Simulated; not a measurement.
**The substitutional impurity Tl_Al in AlN (F-43m) at charge 0**

How does the lattice of AlN (F-43m) respond to Tl_Al at charge 0, and which states lie at the filling edge? The model is a cell of 54 host atoms with 1 Al taken out and 1 Tl put in.

Program: an electronic-structure code. Level of theory: plane-wave PAW DFT, r2SCAN; relaxation and single points of a defect supercell. Results are calculated unless marked as measured.

**1. The structure**

The cell holds 54 atoms: 26 Al, 27 N and 1 Tl. Cell: a = 9.269 Å, b = 9.269 Å, c = 9.269 Å, α = 60.0°, β = 60.0°, γ = 60.0°. It derives from AlN (space group F-43m). Nearest the centre at fractional (0.333, 0.667, 0.667): Tl35 at 0.00 Å, N34 at 1.89 Å, N30 at 1.89 Å, N18 at 1.89 Å, N36 at 1.89 Å, Al23 at 3.09 Å, Al31 at 3.09 Å, Al5 at 3.09 Å.

Coordinates:

```xyz
54
Lattice="0.0000 6.5542 6.5542 6.5542 0.0000 6.5542 6.5542 6.5542 0.0000" Properties=species:S:1:pos:R:3 pbc="T T T"
Al    0.0000    0.0000    0.0000
N     1.0924    1.0924    1.0924
Al    2.1847    2.1847    0.0000
N     3.2771    3.2771    1.0924
Al    4.3695    4.3695    0.0000
N     5.4618    5.4618    1.0924
Al    2.1847    0.0000    2.1847
N     3.2771    1.0924    3.2771
Al    4.3695    2.1847    2.1847
N     5.4618    3.2771    3.2771
Al    6.5542    4.3695    2.1847
N     7.6466    5.4618    3.2771
Al    4.3695    0.0000    4.3695
N     5.4618    1.0924    5.4618
Al    6.5542    2.1847    4.3695
N     7.6466    3.2771    5.4618
Al    8.7389    4.3695    4.3695
N     9.8313    5.4618    5.4618
Al    0.0000    2.1847    2.1847
N     1.0924    3.2771    3.2771
Al    2.1847    4.3695    2.1847
N     3.2771    5.4618    3.2771
Al    4.3695    6.5542    2.1847
N     5.4618    7.6466    3.2771
Al    2.1847    2.1847    4.3695
N     3.2771    3.2771    5.4618
Al    4.3695    4.3695    4.3695
N     5.4618    5.4618    5.4618
Al    6.5542    6.5542    4.3695
N     7.6466    7.6466    5.4618
Al    4.3695    2.1847    6.5542
N     5.4618    3.2771    7.6466
Al    6.5542    4.3695    6.5542
N     7.6466    5.4618    7.6466
Tl    8.7389    6.5542    6.5542
N     9.8313    7.6466    7.6466
Al    0.0000    4.3695    4.3695
N     1.0924    5.4618    5.4618
Al    2.1847    6.5542    4.3695
N     3.2771    7.6466    5.4618
Al    4.3695    8.7389    4.3695
N     5.4618    9.8313    5.4618
Al    2.1847    4.3695    6.5542
N     3.2771    5.4618    7.6466
Al    4.3695    6.5542    6.5542
N     5.4618    7.6466    7.6466
Al    6.5542    8.7389    6.5542
N     7.6466    9.8313    7.6466
Al    4.3695    4.3695    8.7389
N     5.4618    5.4618    9.8313
Al    6.5542    6.5542    8.7389
N     7.6466    7.6466    9.8313
Al    8.7389    8.7389    8.7389
N     9.8313    9.8313    9.8313
```

Screening for the image-charge correction: ε∞ = 4.64, ε0 = 8.51, computed on the host (DFPT, PBEsol, on the r2SCAN cell), and a cell off the functional's own equilibrium shifts the ionic part.

The cell's shortest repeat is 9.3 Å.

**2. Relaxation, r2SCAN**

Random displacements of about 0.05 Å break the site symmetry at the start, so that the relaxation can reach a distorted minimum if there is one. Forces are taken at one point at (¼, ¼, ¼).

q0.relax/input.yaml reads:

```yaml
crystal:
  lattice:
    - [0.0, 6.55418986, 6.55418986]
    - [6.55418986, 0.0, 6.55418986]
    - [6.55418986, 6.55418986, 0.0]
  atoms:
    - { symbol: Al, position: [0.0, 0.0, 0.0] }
    - { symbol: "N", position: [0.08333333, 0.08333333, 0.08333333] }
    - { symbol: Al, position: [0.0, 0.0, 0.33333333] }
    - { symbol: "N", position: [0.08333333, 0.08333333, 0.41666667] }
    - { symbol: Al, position: [0.0, 0.0, 0.66666667] }
    - { symbol: "N", position: [0.08333333, 0.08333333, 0.75] }
    - { symbol: Al, position: [0.0, 0.33333333, 0.0] }
    - { symbol: "N", position: [0.08333333, 0.41666667, 0.08333333] }
    - { symbol: Al, position: [0.0, 0.33333333, 0.33333333] }
    - { symbol: "N", position: [0.08333333, 0.41666667, 0.41666667] }
    - { symbol: Al, position: [0.0, 0.33333333, 0.66666667] }
    - { symbol: "N", position: [0.08333333, 0.41666667, 0.75] }
    - { symbol: Al, position: [0.0, 0.66666667, 0.0] }
    - { symbol: "N", position: [0.08333333, 0.75, 0.08333333] }
    - { symbol: Al, position: [0.0, 0.66666667, 0.33333333] }
    - { symbol: "N", position: [0.08333333, 0.75, 0.41666667] }
    - { symbol: Al, position: [0.0, 0.66666667, 0.66666667] }
    - { symbol: "N", position: [0.08333333, 0.75, 0.75] }
    - { symbol: Al, position: [0.33333333, 0.0, 0.0] }
    - { symbol: "N", position: [0.41666667, 0.08333333, 0.08333333] }
    - { symbol: Al, position: [0.33333333, 0.0, 0.33333333] }
    - { symbol: "N", position: [0.41666667, 0.08333333, 0.41666667] }
    - { symbol: Al, position: [0.33333333, 0.0, 0.66666667] }
    - { symbol: "N", position: [0.41666667, 0.08333333, 0.75] }
    - { symbol: Al, position: [0.33333333, 0.33333333, 0.0] }
    - { symbol: "N", position: [0.41666667, 0.41666667, 0.08333333] }
    - { symbol: Al, position: [0.33333333, 0.33333333, 0.33333333] }
    - { symbol: "N", position: [0.41666667, 0.41666667, 0.41666667] }
    - { symbol: Al, position: [0.33333333, 0.33333333, 0.66666667] }
    - { symbol: "N", position: [0.41666667, 0.41666667, 0.75] }
    - { symbol: Al, position: [0.33333333, 0.66666667, 0.0] }
    - { symbol: "N", position: [0.41666667, 0.75, 0.08333333] }
    - { symbol: Al, position: [0.33333333, 0.66666667, 0.33333333] }
    - { symbol: "N", position: [0.41666667, 0.75, 0.41666667] }
    - { symbol: Tl, position: [0.33333333, 0.66666667, 0.66666667] }
    - { symbol: "N", position: [0.41666667, 0.75, 0.75] }
    - { symbol: Al, position: [0.66666667, 0.0, 0.0] }
    - { symbol: "N", position: [0.75, 0.08333333, 0.08333333] }
    - { symbol: Al, position: [0.66666667, 0.0, 0.33333333] }
    - { symbol: "N", position: [0.75, 0.08333333, 0.41666667] }
    - { symbol: Al, position: [0.66666667, 0.0, 0.66666667] }
    - { symbol: "N", position: [0.75, 0.08333333, 0.75] }
    - { symbol: Al, position: [0.66666667, 0.33333333, 0.0] }
    - { symbol: "N", position: [0.75, 0.41666667, 0.08333333] }
    - { symbol: Al, position: [0.66666667, 0.33333333, 0.33333333] }
    - { symbol: "N", position: [0.75, 0.41666667, 0.41666667] }
    - { symbol: Al, position: [0.66666667, 0.33333333, 0.66666667] }
    - { symbol: "N", position: [0.75, 0.41666667, 0.75] }
    - { symbol: Al, position: [0.66666667, 0.66666667, 0.0] }
    - { symbol: "N", position: [0.75, 0.75, 0.08333333] }
    - { symbol: Al, position: [0.66666667, 0.66666667, 0.33333333] }
    - { symbol: "N", position: [0.75, 0.75, 0.41666667] }
    - { symbol: Al, position: [0.66666667, 0.66666667, 0.66666667] }
    - { symbol: "N", position: [0.75, 0.75, 0.75] }
  host:
    repeats: [3, 3, 3]
    atoms:
      - { symbol: Al, position: [0.0, 0.0, 0.0] }
      - { symbol: "N", position: [0.25, 0.25, 0.25] }
basis:
  ecutwfc: 500
  xc_grid: 2
hamiltonian:
  xc: r2scan
  pseudopotentials: { kind: paw, paw: { folder: soft_1 } }
kpoints:
  mp_grid: { grid: [1, 1, 1], shift: [0.25, 0.25, 0.25] }
scf:
  occupations: { method: fixed }
  max_iter: 80
output:
  forces: true
  charged_corrections:
    epsilon: 4.64
    static_epsilon: 8.51
    defect_position: [0.333333, 0.666667, 0.666667]
relax:
  f_tol: 0.02
  max_steps: 80
  random_displacement: { amplitude: 0.05, seed: 3810 }
checkpoint:
  write: "../q0.relax.run"
  compress: false
  write_wavefunctions: true
  write_every: 100000
```

Command:

```console
$ dft run input.yaml --threads 4 --pin off --max-ram 7536MiB --backend cpu --events-out ev --progress --plain --runs-dir out
```

Numbers of over 12 decimals in the logs are rounded to 6 here.

What it wrote:

```text
[... repeated set-up lines and file paths are left out, and long positions are rounded to six places ...]
Engine: dft, x86_64-unknown-linux-gnu
Pseudopotentials: kind: paw
Pseudopotential: Al, paw, valence charge 3, recommended cutoff 500 eV (meta_gga), soft_1/Al.paw
Pseudopotential: N, paw, valence charge 5, recommended cutoff 500 eV (meta_gga), soft_1/N.paw
Pseudopotential: Tl, paw, valence charge 13, recommended cutoff 500 eV (meta_gga), soft_1/Tl.paw
Functional definition: r2SCAN
  parameter k0 = 0.174
  parameter k1 = 0.065
  parameter a1 = 4.9479
  exchange = r2scan_x(k0 = k0, k1 = k1, a1 = a1)
  correlation = r2scan_c
Crystal: 54 atoms, lattice volume = 563.102 Å³
Basis set: ecut = 500 eV, 14331 PW (Γ), exchange–correlation on 144×144×144 points (8 copies of the dense FFT grid, shifted against one another)
Bands: 167, of which v1, the nominal top of the filled ones, is band 113 counted from 1 (112 counted from 0)
Symmetry: 1 space group operations
k-points: 1
Non-local potential: Al, projectors of the file, l = 0: 2, l = 1: 2, l = 2: 1
Non-local potential: N, projectors of the file, l = 0: 2, l = 1: 2, l = 2: 1
Non-local potential: Tl, projectors of the file, l = 0: 2, l = 1: 2, l = 2: 2, l = 3: 1
PAW form: soft (Blöchl's): semilocal exchange-correlation on the pseudo side does not see the compensation charge
PAW frozen core: Al, regenerated for the run's functional (the file was generated under x = pbe(κ = 0.804, μ = 0.219515), c = pbe(β = 0.066725))
PAW frozen core: N, regenerated for the run's functional (the file was generated under x = pbe(κ = 0.804, μ = 0.219515), c = pbe(β = 0.066725))
PAW frozen core: Tl, regenerated for the run's functional (the file was generated under x = pbe(κ = 0.804, μ = 0.219515), c = pbe(β = 0.066725))
PAW one-centre angular grid: Al, 302 points (default); XC on 160 Gauss nodes
PAW one-centre angular grid: N, 302 points (default); XC on 160 Gauss nodes
PAW one-centre angular grid: Tl, 590 points (default); XC on 160 Gauss nodes
Initial density: superposition of atomic densities (chi_scale 0.1, normalization cell, long waves kept (reshape's long-wave potential 0.27 eV rms))
Initial wavefunctions: pseudopotential atomic-orbital guess
Functional: x = r2scan, c = r2scan; τ floored in thin density (d = 2e-4 eV/Å³)
SCF iter   1: F=—  HF=-36002.955972 eV  |F-HF|=—  |Δ(HF+E_count)|=         —  Δρ=1.36e-1  dr2=1.29e2  dr2_τ=1.51e1  ethr=3.10e-3  ⟨swp⟩=5.0  Hψ=579  notcnv=0  defer=50
preconditioner: auto → Resta (q_TF=auto, 2.343 Å⁻¹)  ε∞=3.3  [insulator: Δε(μ)=5.330 eV  Ē_g=15.544 eV  n_scr=112 (ndim 8)  ℏωp=23.5 eV  f_vac=0.000  ε∞_Penn≈3.3]
SCF iter   2: F=—  HF=-35971.318433 eV  |F-HF|=—  |Δ(HF+E_count)|=    3.16e1  Δρ=4.75e-2  dr2=9.25e0  dr2_τ=2.73e0  ethr=3.10e-3  ⟨swp⟩=4.0  Hψ=367  notcnv=0  defer=50
SCF iter   3: F=—  HF=-35973.732645 eV  |F-HF|=—  |Δ(HF+E_count)|=    2.41e0  Δρ=2.40e-2  dr2=2.11e0  dr2_τ=1.16e-1  ethr=3.10e-3  ⟨swp⟩=3.0  Hψ=265  notcnv=0  defer=50
SCF iter   4: F=—  HF=-35974.011697 eV  |F-HF|=—  |Δ(HF+E_count)|=   2.79e-1  Δρ=2.58e-3  dr2=3.01e-2  dr2_τ=4.70e-3  ethr=9.33e-4  ⟨swp⟩=3.0  Hψ=232  notcnv=0  defer=50
SCF iter   5: F=—  HF=-35974.010733 eV  |F-HF|=—  |Δ(HF+E_count)|=   9.64e-4  Δρ=8.63e-4  dr2=3.61e-3  dr2_τ=5.39e-4  ethr=1.33e-5  ⟨swp⟩=3.0  Hψ=234  notcnv=0  defer=52
SCF iter   6: F=—  HF=-35974.010758 eV  |F-HF|=—  |Δ(HF+E_count)|=   2.53e-5  Δρ=2.94e-4  dr2=4.75e-4  dr2_τ=6.83e-5  ethr=1.60e-6  ⟨swp⟩=2.0  Hψ=282  notcnv=0  defer=52
SCF iter   7: F=—  HF=-35974.010760 eV  |F-HF|=—  |Δ(HF+E_count)|=   1.79e-6  Δρ=7.11e-5  dr2=2.70e-5  dr2_τ=2.24e-6  ethr=2.10e-7  ⟨swp⟩=2.0  Hψ=230  notcnv=0  defer=52
SCF iter   8: F=-35974.010762 eV  HF=-35974.010764 eV  |F-HF|=1.27e-6  |Δ(HF+E_count)|=   3.98e-6  Δρ=2.09e-5  dr2=2.34e-6  dr2_τ=3.23e-7  ethr=4.42e-9  ⟨swp⟩=4.0  Hψ=481  notcnv=0
SCF 1 converged in 8 iterations: F = -35974.010762 eV  dr2 = 2.34e-6
  greatest PAW one-centre occupation: 0.967 electrons in one spin orbital (limit 2), on the Tl atom at site 34 (counted from 0), in its partial waves of l = 2
relax step   1: F+E_penalty+E_count = -35974.01076236 eV  Δ(F+E_penalty+E_count) = +0.000e0 eV  max|allowed force component| = 6.176e0 eV/Å  Δτ_max = 0.0000 Å  (8 SCF iters, dr2 threshold 1.00e-5 eV, accepted)
[... the SCF cycles and remarks between the steps are left out from here to the last step ...]
relax step   2: F+E_penalty+E_count = -35978.51556313 eV  Δ(F+E_penalty+E_count) = -4.505e0 eV  max|allowed force component| = 1.764e0 eV/Å  Δτ_max = 0.1974 Å  (6 SCF iters, dr2 threshold 1.00e-4 eV, accepted)
relax step   3: F+E_penalty+E_count = -35979.26922465 eV  Δ(F+E_penalty+E_count) = -7.537e-1 eV  max|allowed force component| = 2.024e-1 eV/Å  Δτ_max = 0.0861 Å  (6 SCF iters, dr2 threshold 1.00e-4 eV, accepted)
relax step   4: F+E_penalty+E_count = -35979.27149775 eV  Δ(F+E_penalty+E_count) = -2.273e-3 eV  max|allowed force component| = 1.641e-1 eV/Å  Δτ_max = 0.0336 Å  (6 SCF iters, dr2 threshold 2.56e-6 eV, accepted)
relax step   5: F+E_penalty+E_count = -35979.28099375 eV  Δ(F+E_penalty+E_count) = -9.496e-3 eV  max|allowed force component| = 4.711e-2 eV/Å  Δτ_max = 0.0197 Å  (6 SCF iters, dr2 threshold 1.68e-6 eV, accepted)
SCF iter   1: F=—  HF=-35979.282056 eV  |F-HF|=—  |Δ(HF+E_count)|=         —  Δρ=2.83e-4  dr2=5.02e-4  dr2_τ=6.98e-4  ethr=1.92e-6  ⟨swp⟩=4.0  Hψ=332  notcnv=0  defer=52
SCF iter   2: F=—  HF=-35979.282080 eV  |F-HF|=—  |Δ(HF+E_count)|=   2.45e-5  Δρ=1.24e-4  dr2=1.06e-4  dr2_τ=5.79e-6  ethr=2.22e-7  ⟨swp⟩=2.0  Hψ=284  notcnv=0  defer=50
SCF iter   3: F=—  HF=-35979.282065 eV  |F-HF|=—  |Δ(HF+E_count)|=   1.52e-5  Δρ=5.29e-5  dr2=1.77e-5  dr2_τ=2.19e-6  ethr=4.69e-8  ⟨swp⟩=2.0  Hψ=201  notcnv=0  defer=50
SCF iter   4: F=—  HF=-35979.281828 eV  |F-HF|=—  |Δ(HF+E_count)|=   2.37e-4  Δρ=1.70e-5  dr2=1.92e-6  dr2_τ=2.24e-7  ethr=7.82e-9  ⟨swp⟩=2.0  Hψ=229  notcnv=0  defer=50
SCF iter   5: F=—  HF=-35979.281828 eV  |F-HF|=—  |Δ(HF+E_count)|=   2.91e-8  Δρ=5.69e-6  dr2=2.05e-7  dr2_τ=3.00e-8  ethr=8.50e-10  ⟨swp⟩=2.0  Hψ=228  notcnv=0  defer=50
SCF iter   6: F=-35979.281828 eV  HF=-35979.281828 eV  |F-HF|=1.75e-9  |Δ(HF+E_count)|=   1.49e-8  Δρ=1.67e-6  dr2=1.38e-8  dr2_τ=1.88e-9  ethr=4.42e-11  ⟨swp⟩=4.0  Hψ=400  notcnv=0
SCF 6 converged in 6 iterations: F = -35979.281828 eV  dr2 = 1.38e-8
relax step   6: F+E_penalty+E_count = -35979.28182801 eV  Δ(F+E_penalty+E_count) = -8.343e-4 eV  max|allowed force component| = 1.326e-2 eV/Å  Δτ_max = 0.0027 Å  (6 SCF iters, accepted)
NSCF: frozen V_eff on 1 k-points
the band table was solved once a step of the walk had ended and its energy, with any forces and stress, was formed, with the checks that follow a solve (956 applications of the Hamiltonian). They found nothing against the state; [...]
iter 1 solved again at ethr=6.12e-12 eV; its pass at ethr=3.10e-3 eV (dr2=1.38e-8 eV) is discarded
SCF iter   1: F=—  HF=-35979.281828 eV  |F-HF|=—  |Δ(HF+E_count)|=         —  Δρ=1.67e-6  dr2=1.38e-8  dr2_τ=1.88e-9  ethr=6.12e-12  ⟨swp⟩=1.0  Hψ=467  notcnv=0
SCF iter   2: F=-35979.281828 eV  HF=-35979.281828 eV  |F-HF|=1.49e-9  |Δ(HF+E_count)|=   1.06e-9  Δρ=7.64e-7  dr2=2.53e-9  dr2_τ=2.90e-10  ethr=6.11e-12  ⟨swp⟩=3.0  Hψ=395  notcnv=0
SCF 7 converged in 2 iterations: F = -35979.281828 eV  dr2 = 2.53e-9
NSCF: frozen V_eff on 1 k-points
the band table was solved once a step of the walk had ended and its energy, with any forces and stress, was formed, with the checks that follow a solve (642 applications of the Hamiltonian). They found nothing against the state; [...]
SCF converged after 2 iterations
Free energy (F): -35979.281828 eV
Harris-Foulkes:  -35979.281828 eV  (|F-HF|=1.49e-9)
Internal energy: -35979.281828 eV  (E = F + TS)
E sigma→0 (E₀):  -35979.281828 eV
Fermi energy:    7.428149 eV
--- Per-component energies (eV) ---
  E_band       = 366.954033
  E_kinetic    = 4526.055950
  E_local      = -6720.673516  (includes V_loc(G=0)·N_el)
  E_nonlocal   = 1487.876785
  E_hartree    = 2550.878921
  E_xc         = -2737.748766
  E_vxc        = -3284.072289  (∫ρ·V_xc dr)
  E_paw        = -26082.273589  (= ΣΔE_a)
  E_vpaw       = -921.297579  (= ΣTr[D̂ρ^β])
  E_aug_tail   = -0.000237  (compensation charges beyond the density's cutoff)
  E_vtau       = 177.307170  (kinetic-family band-sum trace: ∫τ·v_τ [+ j·A + Jᵃ·Aᵃ] dr)
  E_ewald      = -9002.075870
  E_core_change = -1.321507  (= ΣΔE_core)
  E_smearing   = -0.000000  (= −TS)
  E_closure    = -0.000000  (closes the sum)
  Σ components = -35979.281828   (vs F -35979.281828, Δ=0.00e0)
--- Forces (eV/Å), atoms counted from 1 ---
  atom   1  Al     0.00354623    -0.00461676     0.00120334
  atom   2  N      0.00036012     0.00637262    -0.00049840
  [... 2 atoms left out ...]
  atom   5  Al     0.00029355    -0.00543157     0.00486326
  [... 7 atoms left out ...]
  atom  13  Al     0.00376484     0.00056852    -0.00236395
  [... 4 atoms left out ...]
  atom  18  N     -0.00204722    -0.00089440    -0.00993262
  [... 4 atoms left out ...]
  atom  23  Al    -0.00116596    -0.00663326     0.00030010
  [... 6 atoms left out ...]
  atom  30  N      0.00286719    -0.00529689     0.00398524
  atom  31  Al     0.00036302    -0.00356410    -0.00128322
  [... 2 atoms left out ...]
  atom  34  N     -0.01316318    -0.00089008    -0.00029811
  atom  35  Tl     0.00663084     0.00832313    -0.00812114
  atom  36  N      0.00047314     0.00884546    -0.00075728
  [... 16 atoms left out ...]
  atom  53  Al    -0.00599124    -0.00312538     0.00112839
  [... 1 atom left out ...]
  max |Σ_I F_I| component: 5.63e-3 eV/Å
--- Band table (eV) ---
  k-point 0: bands = ["-8.6067", "-7.8773", "-7.5116", "-7.5105", [... 159 left out ...] "18.5336", "18.5787", "19.0199", "19.1820"]
--- Relaxed structure (6 steps of the walk, 6 accepted, 0 SCFs on fresh bases) ---
  F+E_penalty+E_count = -35979.28182801 eV   max|allowed force component| = 1.326e-2 eV/Å
  atoms:
    - { symbol: Al, position: [5.482564157604716e-5, -0.000647, 0.000414] }
    - { symbol: N, position: [0.083682, 0.082949, 0.083953] }
    [... 2 atoms left out ...]
    - { symbol: Al, position: [-0.004436, 0.003231, 0.667326] }
    [... 7 atoms left out ...]
    - { symbol: Al, position: [-0.004398, 0.666278, 0.004217] }
    [... 4 atoms left out ...]
    - { symbol: N, position: [0.051724, 0.759747, 0.760691] }
    [... 4 atoms left out ...]
    - { symbol: Al, position: [0.333442, 0.004446, 0.667397] }
    [... 6 atoms left out ...]
    - { symbol: N, position: [0.426846, 0.384458, 0.760776] }
    - { symbol: Al, position: [0.333457, 0.666346, 0.005466] }
    [... 2 atoms left out ...]
    - { symbol: N, position: [0.426807, 0.759797, 0.385504] }
    - { symbol: Tl, position: [0.334591, 0.667354, 0.668255] }
    - { symbol: N, position: [0.428772, 0.761743, 0.762712] }
    [... 16 atoms left out ...]
    - { symbol: Al, position: [0.671514, 0.666357, 0.667419] }
    [... 1 atom left out ...]
```

The job ended after 66 s (4 threads of Intel Xeon Platinum 8259CL at 2.50GHz (Skylake/Cascade Lake), shared host; peak memory 1.3 GiB).

Relaxation path:

| step | energy less that of the first step (eV) | largest force component (eV/Å) |
| --- | --- | --- |
| 1 | 0.0000 | 6.1764 |
| 2 | -4.5048 | 1.7636 |
| 3 | -5.2585 | 0.2024 |
| 4 | -5.2607 | 0.1641 |
| 5 | -5.2702 | 0.0471 |
| 6 | -5.2711 | 0.0133 |

The atoms that moved most (Å, from the sites as typed, ahead of the random displacement, the mean shift of all atoms taken out):

| atom | dx | dy | dz | length |
| --- | --- | --- | --- | --- |
| N36 | 0.159 | 0.158 | 0.159 | 0.274 |
| N30 | -0.142 | 0.133 | -0.142 | 0.241 |
| N34 | -0.142 | -0.142 | 0.133 | 0.241 |
| N18 | 0.132 | -0.142 | -0.141 | 0.240 |
| Al23 | 0.032 | 0.001 | 0.032 | 0.046 |
| Al31 | 0.032 | 0.032 | 0.001 | 0.045 |
| Al53 | 0.001 | 0.032 | 0.032 | 0.045 |
| Al29 | -0.030 | -0.003 | -0.030 | 0.042 |

The largest force component ends at 0.0133 eV/Å, within the tolerance of 0.02 eV/Å. The energy fell by 5.27 eV, counted from the randomly displaced start.

Neighbours of Tl35 at the end:

| atom | distance (Å) |
| --- | --- |
| N34 | 2.140 |
| N18 | 2.141 |
| N30 | 2.141 |
| N36 | 2.142 |
| Al53 | 3.114 |
| Al23 | 3.115 |
| Al31 | 3.116 |
| Al51 | 3.126 |
| Al47 | 3.127 |
| Al21 | 3.127 |
| Al5 | 3.128 |
| Al25 | 3.128 |
| Al13 | 3.128 |
| Al33 | 3.151 |
| Al29 | 3.152 |
| Al17 | 3.152 |

(Continued in part 2 of 2.)

[Logs are printed without paths, hosts, clocks, repeated set-up lines and the standing remarks that a program may print on its own settings, such as how far it seeks lower states.]

[Hosts, paths, dates, database ids (printed as entryN), source tags and the programs' standing remarks are cut or masked in the printed files.]

[A defect's name tells the site on which it was built; relaxed atoms can leave that site.]

[For some hosts the program warned that the k-mesh of the response run may be too coarse for force constants and the static dielectric constant; such warnings are not shown here.]
